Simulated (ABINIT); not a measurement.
# TlBr (Pm-3m): G0W0 with ABINIT, start to end

Wanted: ground state, empty states, screening and self-energy for TlBr (Pm-3m).

Calculated with ABINIT 10.8.3; PBE and many-body steps on it, plane waves.

Report form: the programs' logs are mostly left out.

### Step 1. Starting point

Symmetry: Pm-3m, No. 221, cubic system. Conventional cell: a = 3.980 Å, b = 3.980 Å, c = 3.980 Å, α = 90.00°, β = 90.00°, γ = 90.00°. Nearest to Tl lie 8 Br at 3.45 Å. Br has 8 Tl at 3.45 Å nearest. Farther neighbours and most contacts between anions are not listed.

Structure file:

```cif
data_structure
_symmetry_space_group_name_H-M 'Pm-3m'
_symmetry_Int_Tables_number 221
_cell_length_a 3.9800
_cell_length_b 3.9800
_cell_length_c 3.9800
_cell_angle_alpha 90.000
_cell_angle_beta 90.000
_cell_angle_gamma 90.000
_cell_volume 63.04
loop_
_atom_site_label
_atom_site_type_symbol
_atom_site_symmetry_multiplicity
_atom_site_Wyckoff_symbol
_atom_site_fract_x
_atom_site_fract_y
_atom_site_fract_z
_atom_site_occupancy
Tl1 Tl 1 a 0.00000 0.00000 0.00000 1
Br1 Br 1 b 0.50000 0.50000 0.50000 1
```

The cell and positions come from the Crystallography Open Database and are kept as given unless a step says otherwise.

### Step 2. Ground state

This step: ABINIT 10.8.3; DFT, PBE with spin-orbit coupling, plane waves, norm-conserving pseudopotentials.

The ground-state density comes first.

run.abi

```
acell 3*1.0 Angstrom
rprim 
  3.980000000000 0.000000000000 0.000000000000
  0.000000000000 3.980000000000 0.000000000000
  0.000000000000 0.000000000000 3.980000000000
ntypat 2
znucl 81 35
natom 2
typat 1 2
xred 
  0.000000000000 0.000000000000 0.000000000000
  0.500000000000 0.500000000000 0.500000000000
pp_dirpath "pseudos"
pseudos "Tl.upf, Br.upf"
ecut 34
nspinor 2
ngkpt 4 4 4
nshiftk 1
shiftk 0 0 0
kptopt 1
chksymbreak 0
nband 48
occopt 1
tolvrs 1e-10
nstep 60
prtwf 0
optforces 0
optstress 0
indata_prefix "in"
outdata_prefix "out"
tmpdata_prefix "tmp"
```

The run is started by

```sh
OMP_NUM_THREADS=1 mpirun -n 8 abinit run.abi > log
```

It took 67 s on 8 MPI ranks of AMD EPYC 7R43, shared host; peak memory 0.7 GiB; 8.9 min of CPU time.

Numbers from this step:

```yaml
total_energy: -8906.2352 eV
gap: 1.240 eV
k_of_the_valence_top: 0.5, 0, 0
k_of_the_conduction_bottom: 0.5, 0.5, 0.5
least_direct_gap: 1.642 eV
```

The gap is indirect, with the least direct gap 0.40 eV higher.

### Step 3. Bands along the symmetry lines

The cheap functional maps the bands first; the places of the edges decide which points the dearer methods must see.

run.abi

```
acell 3*1.0 Angstrom
rprim 
  3.980000000000 0.000000000000 0.000000000000
  0.000000000000 3.980000000000 0.000000000000
  0.000000000000 0.000000000000 3.980000000000
ntypat 2
znucl 81 35
natom 2
typat 1 2
xred 
  0.000000000000 0.000000000000 0.000000000000
  0.500000000000 0.500000000000 0.500000000000
pp_dirpath "pseudos"
pseudos "Tl.upf, Br.upf"
ecut 34
nspinor 2
iscf -2
irdden 1
kptopt 0
nkpt 26
kpt 
  0.00000000 0.00000000 0.00000000
  0.00000000 0.12500000 0.00000000
  0.00000000 0.25000000 0.00000000
  0.00000000 0.37500000 0.00000000
  0.00000000 0.50000000 0.00000000
  0.12500000 0.50000000 0.00000000
  0.25000000 0.50000000 0.00000000
  0.37500000 0.50000000 0.00000000
  0.50000000 0.50000000 0.00000000
  0.37500000 0.37500000 0.00000000
  0.25000000 0.25000000 0.00000000
  0.12500000 0.12500000 0.00000000
  0.00000000 0.00000000 0.00000000
  0.12500000 0.12500000 0.12500000
  0.25000000 0.25000000 0.25000000
  0.37500000 0.37500000 0.37500000
  0.50000000 0.50000000 0.50000000
  0.37500000 0.50000000 0.37500000
  0.25000000 0.50000000 0.25000000
  0.12500000 0.50000000 0.12500000
  0.00000000 0.50000000 0.00000000
  0.50000000 0.50000000 0.50000000
  0.50000000 0.50000000 0.37500000
  0.50000000 0.50000000 0.25000000
  0.50000000 0.50000000 0.12500000
  0.50000000 0.50000000 0.00000000
istwfk *1
nband 54
nbdbuf 6
tolwfr 1e-08
nstep 40
prtwf 0
prtvol 0
indata_prefix "in"
outdata_prefix "out"
tmpdata_prefix "tmp"
```

It took 61 s on 8 MPI ranks; peak memory 0.76 GiB; 8 min of CPU time.

Numbers from this step:

```
gap                        : 1.240 eV
k of the valence top       : 0, 0.5, 0
k of the conduction bottom : 0.5, 0.5, 0.5
least direct gap           : 1.642 eV
```

The gap is 1.240 eV, as in the run before at this level.

The electronic bands at the labelled points (eV, zero at the top of the highest filled band):

```tsv
point	band 35	band 36	band 37	band 38	band 39	band 40	band 41	band 42
Γ	-1.18	-1.18	-1.18	-1.18	5.63	5.63	6.99	6.99
halfway	-0.95	-0.95	-0.86	-0.86	3.73	3.73	5.90	5.90
X	-0.68	-0.68	0.00	0.00	1.64	1.64	5.14	5.14
halfway	-1.21	-1.21	-0.77	-0.77	3.13	3.13	4.92	4.92
M	-2.97	-2.97	-0.77	-0.77	4.19	4.19	5.10	5.10
halfway	-0.99	-0.99	-0.38	-0.38	3.30	3.30	5.24	5.24
Γ	-1.18	-1.18	-1.18	-1.18	5.63	5.63	6.99	6.99
halfway	-1.75	-1.75	-0.61	-0.61	3.58	3.58	4.79	4.79
R	-1.85	-1.85	-1.85	-1.85	1.24	1.24	2.43	2.43
halfway	-1.55	-1.55	-1.34	-1.34	2.91	2.91	3.85	3.85
X	-0.68	-0.68	0.00	0.00	1.64	1.64	5.14	5.14
jump to R	-1.85	-1.85	-1.85	-1.85	1.24	1.24	2.43	2.43
halfway	-2.50	-2.50	-1.41	-1.41	2.70	2.70	3.66	3.66
M	-2.97	-2.97	-0.77	-0.77	4.19	4.19	5.10	5.10
```

### Step 4. Empty states on the mesh, 4×4×4 mesh, 164 bands

The sums over transitions need many empty states on a uniform mesh; this step solves for them.

run.abi

```
acell 3*1.0 Angstrom
rprim 
  3.980000000000 0.000000000000 0.000000000000
  0.000000000000 3.980000000000 0.000000000000
  0.000000000000 0.000000000000 3.980000000000
ntypat 2
znucl 81 35
natom 2
typat 1 2
xred 
  0.000000000000 0.000000000000 0.000000000000
  0.500000000000 0.500000000000 0.500000000000
pp_dirpath "pseudos"
pseudos "Tl.upf, Br.upf"
ecut 34
nspinor 2
ngkpt 4 4 4
nshiftk 1
shiftk 0 0 0
kptopt 1
chksymbreak 0
iscf -2
irdden 1
istwfk *1
nband 164
nbdbuf 14
tolwfr 1e-09
nstep 60
prtvol 0
indata_prefix "in"
outdata_prefix "out"
tmpdata_prefix "tmp"
```

Elapsed: 2.7 min, on 8 MPI ranks; peak memory 0.85 GiB.

This step gave:

```yaml
gap: 1.240 eV
k_of_the_valence_top: 0.5, 0, 0
k_of_the_conduction_bottom: 0.5, 0.5, 0.5
least_direct_gap: 1.642 eV
k_points_computed: 10
lowest_point_of_the_top_converged_band_above_the_valence_top: 46.11 eV
```

On this mesh the gap is 1.240 eV.

### Step 5. Screening, 4×4×4 mesh, 150 bands, screening to 119.7 eV

The RPA dielectric matrix is built and inverted for each q.

This step: RPA screening on PBE with spin-orbit coupling, plane waves, norm-conserving pseudopotentials.

Changes to run.abi since step 4:

```diff
@@ -21,10 +21,11 @@
 chksymbreak 0
-iscf -2
-irdden 1
 istwfk *1
-nband 164
-nbdbuf 14
-tolwfr 1e-09
-nstep 60
-prtvol 0
+occopt 1
+irdwfk 1
+optdriver 3
+nband 150
+ecuteps 4.4
+inclvkb 0
+awtr 1
+symchi 1
 indata_prefix "in"
```

The job ended after 2.6 min (8 MPI ranks; peak memory 3.7 GiB).

Numbers from this step:

```
ε∞ with local fields, on this mesh, along the program's q direction : 6.981
the same without local fields                                       : 8.028
plasma frequency                                                    : 28.83 eV
plane waves in the screening matrix                                 : 179
```

Local fields lower ε∞ by 13 %. On a Γ-centred mesh this coarse the value itself is usually too large, while a short band sum pulls it down.

### Step 6. Self-energy, 4×4×4 mesh, 150 bands, screening to 119.7 eV

The self-energy is evaluated for the states that the input lists, and the levels follow from it, in one-shot runs by the linearised quasiparticle equation.

This step: G0W0 on PBE with spin-orbit coupling, plane waves, norm-conserving pseudopotentials.

Changes to run.abi since step 5:

```diff
@@ -24,8 +24,19 @@
 irdwfk 1
-optdriver 3
+optdriver 4
 nband 150
+gwcalctyp 0
+ecutsigx 34
+symsigma 0
+nkptgw 3
+kptgw 
+  0.5000000000 0.0000000000 0.0000000000
+  0.5000000000 0.5000000000 0.5000000000
+  0.0000000000 0.0000000000 0.0000000000
+bdgw 
+  35 42
+  35 44
+  35 44
 ecuteps 4.4
-inclvkb 0
-awtr 1
-symchi 1
+irdscr 1
+ppmodel 1
 indata_prefix "in"
```

The job ended after 4.5 min (8 MPI ranks; peak memory 2.6 GiB).

This step gave:

```
G0W0 gap on the points computed              : 2.930 eV
starting gap on the mesh                     : 1.240 eV
k of the valence top                         : 0.5, 0, 0
k of the conduction bottom                   : 0.5, 0.5, 0.5
Z at the valence top                         : 0.807
Z at the conduction bottom                   : 0.831
least direct G0W0 gap on the computed points : 3.144 eV
```

The gap on the mesh goes from 1.24 eV to 2.93 eV, a correction of +1.69 eV.

Limits: finite bands, cutoff and mesh; screening head approximate; coarse k mesh. v1 is the top filled band, c1 the lowest empty one. Levels before and after the correction, in eV, zero at the valence-band top of each column:

```tsv
	conduction bottom	valence top
Kohn-Sham	1.24	0.00
G0W0	2.93	0.00
```

```tsv
	level	energy (eV)
Kohn-Sham	(0.5 0 0) v3	-0.681
Kohn-Sham	(0.5 0 0) v2-v1	0.000
Kohn-Sham	(0.5 0 0) c1-c2	1.642
Kohn-Sham	(0.5 0 0) c3	5.135
Kohn-Sham	(0.5 0.5 0.5) v3-v1	-1.848
Kohn-Sham	(0.5 0.5 0.5) c1-c2	1.240
Kohn-Sham	(0.5 0.5 0.5) c3	2.431
G0W0	(0.5 0 0) v3	-1.006
G0W0	(0.5 0 0) v2-v1	0.000
G0W0	(0.5 0 0) c1-c2	3.144
G0W0	(0.5 0 0) c3	7.112
G0W0	(0.5 0.5 0.5) v3-v1	-2.165
G0W0	(0.5 0.5 0.5) c1-c2	2.930
G0W0	(0.5 0.5 0.5) c3	3.881
```

### Step 7. Where the time went

Times are wall times on 8 MPI ranks of AMD EPYC 7R43, shared host, good to a factor of about two.

```tsv
step	time	share	memory (GiB)
ground state	67 s	9 %	0.7
bands along the symmetry lines	61 s	8 %	0.76
empty states on the mesh	2.7 min	23 %	0.85
screening	2.6 min	22 %	3.7
self-energy	4.5 min	38 %	2.6
```

### Step 8. What came out

| Item | Value |
| --- | --- |
| PBE gap | 1.24 eV, indirect |
| G0W0 gap on the mesh | 2.93 eV |
| GW settings | 4×4×4 mesh, 150 bands, screening to 119.7 eV, Godby-Needs plasmon pole |
| known limits | not at the basis limit; screening head approximate; coarse k mesh |

**Reading.** G0W0 moves the gap on the mesh from 1.24 eV to 2.93 eV (+1.69 eV), with Z of 0.81 and 0.83 at the edges. Local fields lower the RPA ε∞ on this mesh from 8.03 to 6.98; a Γ-centred mesh this coarse tends to raise both, most where the direct gap is narrow, while a short band sum lowers them. Only 3 of the mesh's irreducible points were corrected, so a valley elsewhere could overtake. The dearest step here is «self-energy». Bands and cutoff are finite, so the gap is not at the basis limit. The miss can reach some tenths of an eV and take either sign; the mesh is an error of its own. In the G0W0 run levels were corrected at 3 k points alone, so a gap called «on the mesh» is the least over those, and an edge elsewhere would be missed. The 4×4×4 mesh is coarse for this cell, which bears on the long-range parts of exchange and screening. The long-wavelength limit of the screening leaves out the non-local commutator, which shifts ε∞.

[Paths, hosts, dates, memory and timing lines, banners, echoed tables and standing remarks are left out of the program output.]

[Logs are printed without paths, hosts, clocks, repeated set-up lines and the standing remarks that a program may print on its own settings, such as how far it seeks lower states.]

[Runs of the session that timed out or met a known fault of the program may be left out.]

[Hosts, paths, dates, database ids (printed as entryN), source tags and the programs' standing remarks are cut or masked in the printed files.]

[G0W0 gaps are taken among the corrected bands and points alone; a level outside them can change the order at an edge.]

[Where the unnamed code stands beside ABINIT at settings called matched, ABINIT's density can come from a denser mesh and the files from another edition; pairs whose starting gaps differed by over 0.03 eV were left out, so agreement reads better than it is.]
